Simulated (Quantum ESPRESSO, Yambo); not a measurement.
Two runs on SnS (Pnma).

The structure is orthorhombic, space group Pnma (No. 62). Conventional cell: a = 11.200 Å, b = 3.987 Å, c = 4.334 Å, α = 90.00°, β = 90.00°, γ = 90.00°. Nearest to Sn lie 3 S at 2.63 to 2.67 Å. Nearest to S lie 3 Sn at 2.63 to 2.67 Å. Farther neighbours and most contacts between anions are not listed.

```
Sn S
1.0
    11.20000    0.00000    0.00000
     0.00000    3.98700    0.00000
     0.00000    0.00000    4.33400
Sn S
4 4
Direct
  0.11940 0.25000 0.11980
  0.38060 0.75000 0.61980
  0.61940 0.25000 0.38020
  0.88060 0.75000 0.88020
  0.85080 0.25000 0.47930
  0.64920 0.75000 0.97930
  0.35080 0.25000 0.02070
  0.14920 0.75000 0.52070
```

The cell and positions come from the Crystallography Open Database and are kept as given unless a step says otherwise.

The first (Yambo, G0W0 on PBE, norm-conserving files, 1×4×4 mesh, 188 bands, screening to 88.4 eV, Godby-Needs plasmon pole) moved the gap on the mesh from 1.03 eV to 1.25 eV.

**Question.** What gap does the second give (Yambo, evGW on PBE, norm-conserving files, 1×4×4 mesh, 188 bands, screening to 88.4 eV, Godby-Needs plasmon pole, carried to self-consistency)?

1.38 eV, that is +0.13 eV from the first. Updating W too weakens the screening and widens the gap further.

A denser mesh or path gives a starting gap of 0.77 eV: the GW mesh misses a band edge, so its gaps are not the fundamental one.

The 1×4×4 mesh is coarse for this cell, which bears on the long-range parts of exchange and screening.

Measured cost of this study's runs, whether or not they are used above (PBE, SnS, 8 atoms, cutoff 84 Ry), on shared hosts:

| program | run | k-mesh | bands | hardware | runs | wall time |
| --- | --- | --- | --- | --- | --- | --- |
| Quantum ESPRESSO's pw.x | SCF | 2×6×6 | – | 8 MPI ranks of Arm Neoverse V2 | 1 | 1.8 min |
| Quantum ESPRESSO's pw.x | states at fixed density | 1×4×4 | 188 | 8 MPI ranks of Arm Neoverse V2 | 1 | 49 s |

Each time is that of one step. Some steps read the files of earlier runs, which need not all be listed here.

[Paths, hosts, dates, memory and timing lines, banners, echoed tables and standing remarks are left out of the program output.]

[Logs are printed without paths, hosts, clocks, repeated set-up lines and the standing remarks that a program may print on its own settings, such as how far it seeks lower states.]

[Runs of the session that timed out or met a known fault of the program may be left out.]

[Hosts, paths, dates, database ids (printed as entryN), source tags and the programs' standing remarks are cut or masked in the printed files.]

[This study's Quantum ESPRESSO runs used version 7.5.]
